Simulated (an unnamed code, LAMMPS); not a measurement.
**Liquid (K,Li)(F,Br) at 1400 K (98 atoms), the geometry as built**

98 atoms (25 K, 24 Li, 28 F, 21 Br) placed at random at 1.87 g/cm³, melted at 1800 K for 10 ps at fixed volume with the Lennard-Jones and Coulomb ion parameters for SPC/E (Joung and Cheatham, J. Phys. Chem. B 112, 9020 (2008)), full charges. Snapshot at the end of a hold of 20 ps at 1400 K and fixed volume.

This is the geometry as built. Method: Kohn-Sham DFT, PBE, PAW (set soft_2), plane waves (unnamed code); cutoff 420 eV, Γ point, gaussian smearing of 0.025 eV; density 1.87 g/cm³.

Cell vectors (Å):

```
14.398 0.000 0.000
0.000 14.398 0.000
0.000 0.000 14.398
```

Positions (Å):

```
1 K 7.120 4.979 6.639
2 K 12.736 6.436 9.418
3 K 1.926 1.003 5.211
4 K 12.787 1.653 11.458
5 K 0.475 10.997 8.397
6 K 6.083 8.242 10.210
7 K 3.526 4.754 5.174
8 K 8.309 14.365 0.902
9 K 11.635 5.246 5.690
10 K 3.678 5.988 11.295
11 K 10.137 4.417 11.155
12 K 12.915 1.529 1.554
13 K 5.801 2.110 2.336
14 K 3.876 13.793 8.360
15 K 8.710 6.194 2.926
16 K 9.902 2.493 5.705
17 K 5.224 12.858 4.103
18 K 7.671 11.448 11.713
19 K 7.320 0.592 7.865
20 K 9.532 9.304 0.703
21 K 10.424 9.592 7.273
22 K 6.094 9.008 4.443
23 K 12.111 6.838 0.178
24 K 11.251 12.856 3.648
25 K 12.530 0.425 7.696
26 Li 4.293 0.967 13.936
27 Li 5.836 11.355 7.755
28 Li 0.498 4.616 13.478
29 Li 0.042 5.190 3.228
30 Li 3.894 8.537 14.162
31 Li 1.073 7.376 2.032
32 Li 11.759 13.962 13.706
33 Li 3.645 12.864 0.949
34 Li 2.663 7.687 5.185
35 Li 6.505 10.407 0.745
36 Li 2.978 5.238 2.107
37 Li 4.904 4.116 13.595
38 Li 6.836 2.746 12.128
39 Li 12.921 11.027 11.200
40 Li 8.012 7.385 13.526
41 Li 7.671 11.988 6.349
42 Li 13.868 8.436 3.831
43 Li 5.586 6.989 1.500
44 Li 3.800 9.999 2.586
45 Li 0.855 13.792 12.636
46 Li 1.348 10.802 3.887
47 Li 3.492 11.532 12.722
48 Li 0.974 11.010 1.156
49 Li 4.884 2.892 9.626
50 F 14.151 0.681 13.787
51 F 4.996 14.254 1.521
52 F 4.041 8.108 1.809
53 F 5.400 10.563 13.487
54 F 2.635 10.432 14.121
55 F 7.383 12.181 8.532
56 F 2.392 11.764 2.351
57 F 9.492 6.527 0.155
58 F 13.278 9.298 9.792
59 F 2.578 13.143 13.536
60 F 5.891 12.906 6.451
61 F 4.993 6.091 3.562
62 F 1.227 5.501 1.073
63 F 13.265 6.542 2.493
64 F 1.406 6.675 3.816
65 F 8.136 11.449 14.319
66 F 0.592 9.429 2.359
67 F 5.014 5.151 0.802
68 F 7.140 8.426 0.799
69 F 6.062 2.248 13.792
70 F 5.110 7.498 12.946
71 F 9.166 5.090 5.087
72 F 1.897 0.814 7.953
73 F 5.274 3.771 11.507
74 F 10.817 14.173 1.440
75 F 3.088 9.718 4.556
76 F 5.661 10.878 2.707
77 F 6.799 10.317 6.598
78 Br 10.130 12.871 6.482
79 Br 4.963 2.602 7.031
80 Br 10.655 8.687 3.761
81 Br 4.941 7.242 6.996
82 Br 3.496 9.977 9.257
83 Br 11.757 3.117 8.650
84 Br 14.198 13.165 4.612
85 Br 13.749 13.222 10.391
86 Br 9.861 14.335 12.323
87 Br 14.343 9.510 5.860
88 Br 12.129 3.863 13.700
89 Br 9.361 8.146 11.397
90 Br 10.145 6.454 8.142
91 Br 2.771 2.802 2.725
92 Br 7.731 3.499 9.643
93 Br 0.610 5.531 11.306
94 Br 12.599 11.768 14.025
95 Br 13.320 3.103 4.584
96 Br 5.110 0.564 11.026
97 Br 2.440 3.208 13.642
98 Br 8.209 0.502 3.877
```

**Question.** What force acts on each atom, and what charge does it carry?

Columns: atom, q, fx, fy, fz (forces in eV/Å, q the Löwdin charge in e).

```
1 0.77 0.254 0.316 0.179
2 0.79 0.723 0.656 0.330
3 0.78 -0.253 0.063 0.511
4 0.77 0.271 0.118 0.299
5 0.79 0.109 -0.349 0.266
6 0.80 0.034 0.088 0.107
7 0.79 0.201 0.121 -0.063
8 0.82 0.207 -0.609 -0.707
9 0.79 -0.247 0.888 0.067
10 0.83 0.001 -0.122 0.338
11 0.76 0.042 0.338 0.105
12 0.81 0.224 -0.160 -0.162
13 0.81 -0.133 0.320 -0.333
14 0.82 -0.319 0.132 0.083
15 0.85 0.073 0.098 -0.393
16 0.79 -0.027 0.066 -0.162
17 0.86 -0.110 0.074 -0.461
18 0.83 -0.042 0.264 0.463
19 0.78 0.027 -0.692 0.324
20 0.82 0.038 0.586 -0.093
21 0.79 0.022 -0.067 -0.029
22 0.84 -0.291 -0.074 0.230
23 0.83 -0.045 -0.063 0.243
24 0.78 -0.054 -0.104 -0.649
25 0.77 0.584 -0.579 -0.233
26 0.75 0.328 0.358 -0.201
27 0.78 0.667 0.000 -0.166
28 0.68 0.214 -0.077 0.763
29 0.76 -0.013 0.628 -0.646
30 0.81 0.576 0.602 -0.021
31 0.81 -0.111 -0.178 0.024
32 0.69 -0.112 -0.145 0.804
33 0.81 -0.460 -0.140 0.039
34 0.77 -0.040 1.163 -0.675
35 0.80 -0.044 0.125 -0.680
36 0.74 0.357 0.127 -0.983
37 0.76 -0.013 -0.327 0.353
38 0.76 -1.112 -0.315 -0.142
39 0.75 0.059 -0.720 -0.072
40 0.77 0.003 -0.067 0.643
41 0.76 -0.539 -0.138 0.964
42 0.73 -0.105 -0.195 -0.901
43 0.80 -0.850 -0.279 -0.085
44 0.79 -0.155 -0.132 0.117
45 0.78 0.124 0.354 1.147
46 0.74 0.549 -0.276 -0.173
47 0.81 0.003 -0.498 1.208
48 0.80 0.852 -0.426 -0.135
49 0.72 0.434 -0.134 0.884
50 -0.77 -0.552 -0.618 -0.798
51 -0.77 -0.622 -0.279 -0.568
52 -0.75 -0.014 0.594 -0.716
53 -0.76 -0.229 0.413 -0.059
54 -0.76 -0.142 -0.380 -0.039
55 -0.78 -0.283 -0.010 0.125
56 -0.75 0.132 -0.199 -0.068
57 -0.79 -0.409 0.506 0.022
58 -0.78 -0.262 0.908 0.351
59 -0.75 0.363 0.180 -0.234
60 -0.78 -0.129 0.166 0.207
61 -0.76 0.143 -0.076 0.072
62 -0.75 0.065 0.767 0.630
63 -0.77 0.574 0.162 0.520
64 -0.75 0.271 -0.225 0.327
65 -0.78 -0.192 -0.359 0.413
66 -0.75 -0.172 -0.251 0.284
67 -0.76 0.137 0.114 -0.193
68 -0.76 0.011 -0.448 0.141
69 -0.77 -0.107 0.155 0.248
70 -0.77 -0.426 -0.083 -0.337
71 -0.80 0.014 -0.761 -0.123
72 -0.80 0.045 -0.324 -0.614
73 -0.77 -0.119 0.500 0.029
74 -0.79 0.505 0.317 -0.218
75 -0.76 -0.059 -0.348 -0.583
76 -0.77 -0.271 -0.455 -0.455
77 -0.78 0.371 0.105 -0.516
78 -0.64 -0.079 0.087 0.363
79 -0.64 -0.081 -0.085 -0.001
80 -0.66 -0.058 0.078 0.095
81 -0.64 -0.371 -0.338 0.004
82 -0.66 0.274 0.567 0.127
83 -0.68 -0.028 0.143 -0.026
84 -0.66 0.107 0.034 0.082
85 -0.63 0.124 -0.057 0.052
86 -0.65 -0.012 0.351 -0.341
87 -0.62 -0.125 -0.374 -0.023
88 -0.65 0.111 -0.048 -0.077
89 -0.64 -0.434 0.092 0.371
90 -0.68 -0.570 0.243 -0.309
91 -0.62 -0.083 0.031 0.661
92 -0.64 -0.183 -0.293 -0.237
93 -0.67 -0.206 0.208 -0.251
94 -0.62 0.430 -0.761 -0.288
95 -0.65 0.202 -0.233 -0.254
96 -0.62 0.068 -0.109 -0.209
97 -0.60 0.582 -0.512 -0.394
98 -0.66 -0.212 0.285 0.480
```

The force components of 0.38 eV/Å r.m.s. hold both thermal displacement and the mismatch between the potential that made the cell and DFT. The network of bonds at the start is that of the classical potential that made the cell, and needn't be the one that DFT or experiment would give. Only the Γ point is sampled, in a cell whose shortest periodic width is 14 Å. The Löwdin charges lack the electrons that the projection spills, 0.034 e an atom on average.

The r.m.s. force component is 0.379 eV/Å; the longest force, 1.35 eV/Å, acts on Li34.

Measured cost: 73 s on 8 threads of Intel Xeon 6975P-C (Granite Rapids), shared host (unnamed code, SCF and DOS, PBE, K25Li24Br21F28, 98 atoms, k-mesh 1×1×1, cutoff 420 eV).

[Logs are printed without paths, hosts, clocks, repeated set-up lines and the standing remarks that a program may print on its own settings, such as how far it seeks lower states.]

[Hosts, paths, dates, database ids (printed as entryN), source tags and the programs' standing remarks are cut or masked in the printed files.]
